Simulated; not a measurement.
# Magnetic state of FeNi (Tetrataenite) from several starts

A self-consistent run ends on one state, which hangs on the start. Several orders of FeNi (Tetrataenite) are therefore started and their energies compared.

Program: an electronic-structure code. Level of theory: LDA; plane-wave spin-polarised DFT, collinear, default PAW files, self-consistent single point. Results are calculated unless marked as measured.

Most raw output is cut from this account.

## (1) The starting structure

The structure is tetragonal, space group P4/mmm (No. 123). The conventional cell has a = 2.533 Å, b = 2.533 Å, c = 3.582 Å, α = 90.00°, β = 90.00°, γ = 90.00°. Nearest to Fe lie 8 Ni at 2.53 Å and 4 Fe at 2.53 Å. Ni has 8 Fe at 2.53 Å and 4 Ni at 2.53 Å nearest. Farther neighbours are not listed.

## (2) Start 1: ferro ++

The first start has every moment pointing the same way.

The input, input.yaml:

```yaml
crystal:
  lattice:
    - [2.533, 0.0, 0.0]
    - [0.0, 2.533, 0.0]
    - [0.0, 0.0, 3.582]
  atoms:
    - { symbol: Fe, position: [0.0, 0.0, 0.0], spin: 2.8 }
    - { symbol: Ni, position: [0.5, 0.5, 0.5], spin: 1.0 }
magnetization:
  spin_polarized: true
kpoints:
  mp_grid: { grid: [16, 16, 12] }
hamiltonian:
  xc: lda
scf:
  occupations: { method: fermi_dirac, width: 0.1 }
  lower_state_search: "off"
checkpoint:
  write: ground.run
  compress: false
  write_wavefunctions: false
  write_every: 100000
```

Launch:

```sh
> dft run input.yaml --threads 4 --pin off --max-ram 8192MiB --backend cpu --events-out ev --progress --plain --runs-dir out
```

Elapsed: 10 s, on 4 threads of Arm Neoverse V1, shared host; peak memory 0.5 GiB.

Site moment by atom:

| atom | site moment (μB) |
| --- | --- |
| Fe1 | 2.59 |
| Ni2 | 0.67 |

The run ends ferromagnetic, with moments up to 2.59 μB.

## (3) Order 2, typed as antiferro q=(1/2,1/2,1/2) +−+−

Wavevectors q are in fractions of the reciprocal vectors of the first cell as typed.

Now an order with opposed moments, at the same cutoff and smearing.

This order needs a doubled cell of 4 atoms.

input.yaml, the sections that differ from step 2:

```yaml
crystal:
  lattice:
    - [5.066, 0.0, 0.0]
    - [2.533, 2.533, 0.0]
    - [2.533, 0.0, 3.582]
  atoms:
    - { symbol: Fe, position: [0.0, 0.0, 0.0], spin: 2.8 }
    - { symbol: Fe, position: [0.5, 0.0, 0.0], spin: -2.8 }
    - { symbol: Ni, position: [0.75, 0.5, 0.5], spin: 1.0 }
    - { symbol: Ni, position: [0.25, 0.5, 0.5], spin: -1.0 }
kpoints:
  mp_grid: { grid: [15, 15, 15] }
# magnetization, hamiltonian, scf, checkpoint: as in step 2
```

Wall time 27 s (4 threads); peak memory 0.88 GiB; 1.8 min of CPU time.

Site moment by atom:

| atom | site moment (μB) |
| --- | --- |
| Fe1 | 2.41 |
| Fe2 | -2.41 |
| Ni3 | 0.00 |
| Ni4 | 0.00 |

The run ends antiferromagnetic, with moments up to 2.41 μB; some typed moments fell under 0.15 μB, 74.9 meV an atom above the first run in free energy.

## (4) Start 3: antiferro q=(0,1/2,1/2) +−+−

The density is converged from the given moments; the state reached depends on that start.

The cell is doubled to 4 atoms to hold this order.

This run holds the same structure in another cell (a 5.066 → 2.533 Å, b 3.582 → 5.066 Å, α 65.9 → 54.7°, β 54.7 → 90.0°, γ 45.0 → 90.0°).

input.yaml, the sections that differ from step 3:

```yaml
crystal:
  lattice:
    - [2.533, 0.0, 0.0]
    - [0.0, 5.066, 0.0]
    - [0.0, 2.533, 3.582]
  atoms:
    - { symbol: Fe, position: [0.0, 0.0, 0.0], spin: 2.8 }
    - { symbol: Fe, position: [0.0, 0.5, 0.0], spin: -2.8 }
    - { symbol: Ni, position: [0.5, 0.0, 0.5], spin: 1.0 }
    - { symbol: Ni, position: [0.5, 0.5, 0.5], spin: -1.0 }
kpoints:
  mp_grid: { grid: [15, 9, 11] }
# magnetization, hamiltonian, scf, checkpoint: as in step 3
```

It took 22 s on 4 threads; peak memory 1.1 GiB.

Site moment by atom:

| atom | site moment (μB) |
| --- | --- |
| Fe1 | 2.34 |
| Fe2 | -2.34 |
| Ni3 | 0.00 |
| Ni4 | 0.00 |

The run ends antiferromagnetic, with moments up to 2.34 μB; some typed moments fell under 0.15 μB, 123 meV an atom above the first run in free energy.

## (5) Start 4: antiferro q=(0,1/2,0) +−+−

A self-consistent run from these starting moments shows which magnetic state they lead to.

The cell is doubled to 4 atoms to hold this order.

This run holds the same structure in another cell (c 4.387 → 3.582 Å, α 54.7 → 90.0°).

input.yaml, the sections that differ from step 4:

```yaml
crystal:
  lattice:
    - [2.533, 0.0, 0.0]
    - [0.0, 5.066, 0.0]
    - [0.0, 0.0, 3.582]
  atoms:
    - { symbol: Fe, position: [0.0, 0.0, 0.0], spin: 2.8 }
    - { symbol: Fe, position: [0.0, 0.5, 0.0], spin: -2.8 }
    - { symbol: Ni, position: [0.5, 0.25, 0.5], spin: 1.0 }
    - { symbol: Ni, position: [0.5, 0.75, 0.5], spin: -1.0 }
kpoints:
  mp_grid: { grid: [16, 8, 12] }
# magnetization, hamiltonian, scf, checkpoint: as in step 4
```

Run time: 34 s. Hardware: 4 threads; peak memory 0.92 GiB.

The run ends antiferromagnetic, with moments up to 2.42 μB; some typed moments fell under 0.15 μB, 68.5 meV an atom above the first run in free energy.

## (6) Order 5, typed as antiferro q=(0,0,1/2) +−+−

This order needs a doubled cell of 4 atoms.

This run holds the same structure in another cell (b 5.066 → 2.533 Å, c 3.582 → 7.164 Å).

input.yaml, the sections that differ from step 5:

```yaml
crystal:
  lattice:
    - [2.533, 0.0, 0.0]
    - [0.0, 2.533, 0.0]
    - [0.0, 0.0, 7.164]
  atoms:
    - { symbol: Fe, position: [0.0, 0.0, 0.0], spin: 2.8 }
    - { symbol: Fe, position: [0.0, 0.0, 0.5], spin: -2.8 }
    - { symbol: Ni, position: [0.5, 0.5, 0.25], spin: 1.0 }
    - { symbol: Ni, position: [0.5, 0.5, 0.75], spin: -1.0 }
kpoints:
  mp_grid: { grid: [16, 16, 6] }
# magnetization, hamiltonian, scf, checkpoint: as in step 5
```

Run time: 18 s. Hardware: 4 threads; peak memory 0.66 GiB; 71 s of CPU time.

The run ends antiferromagnetic, with moments up to 2.45 μB; some typed moments fell under 0.15 μB, 50.6 meV an atom above the first run in free energy.

## (7) The states side by side

Lowest of the starts tried; no proof of the ground state; «order kept» is no where a typed moment turned over or fell under 0.15 μB. Ranking, by row:

| typed order | final state | order kept | energy over the lowest (meV an atom) | energy (meV a magnetic atom) | largest moment (μB) | net moment (μB a cell) | atoms |
| --- | --- | --- | --- | --- | --- | --- | --- |
| ferro ++ | ferromagnetic | yes | 0 | 0 | 2.589 | 3.211 | 2 |
| antiferro q=(0,0,1/2) +-+- | antiferromagnetic | no | 50.63 | 50.63 | 2.446 | 0 | 4 |
| antiferro q=(0,1/2,0) +-+- | antiferromagnetic | no | 68.46 | 68.46 | 2.419 | 0 | 4 |
| antiferro q=(1/2,1/2,1/2) +-+- | antiferromagnetic | no | 74.92 | 74.92 | 2.413 | 0 | 4 |
| antiferro q=(0,1/2,1/2) +-+- | antiferromagnetic | no | 123.3 | 123.3 | 2.343 | 0 | 4 |

## (8) Results

| Item | Value |
| --- | --- |
| lowest state found | ferromagnetic (typed ferro ++) |
| largest site moment in that state | 2.59 μB |
| net moment a cell in that state | 3.21 μB |
| next state | antiferromagnetic, 50.6 meV a magnetic atom higher |

**Reading.** Of the runs that finished, the ferromagnetic state from the start «ferro ++» lies lowest, with moments up to 2.59 μB, 51 meV a magnetic atom below the next, an antiferromagnetic state. 4 of 5 starts lost or turned typed moments, so their energies belong to the state reached, not the one typed. These are free energies at a smearing of 0.1 eV; extrapolated to zero width the step to the next state is 59.6 meV a magnetic atom.

To bear in mind: The k meshes of the cells are not all equivalent, which blurs small differences. Only free energies at a smearing of 0.1 eV are compared; with states at the Fermi level the differences shift at zero width. Only 5 distinct collinear end states were compared; further patterns, canted and longer-period orders are not in the ranking. The cell is a database entry; whether it is the phase that this substance takes at low temperature was not checked, so the results belong to this structure alone. The program's own search for lower states was off in the run that this rests on.

[Logs and program files are shortened in this print: banners, set-up blocks, solver, clock and traceback lines can be left out without a mark of their own.]

[Logs are printed without paths, hosts, clocks, repeated set-up lines and the standing remarks that a program may print on its own settings, such as how far it seeks lower states.]

[Hosts, paths, dates, database ids (printed as entryN), source tags and the programs' standing remarks are cut or masked in the printed files.]

[Where a cell is said to come from a database of computed structures, the database is the Materials Project.]
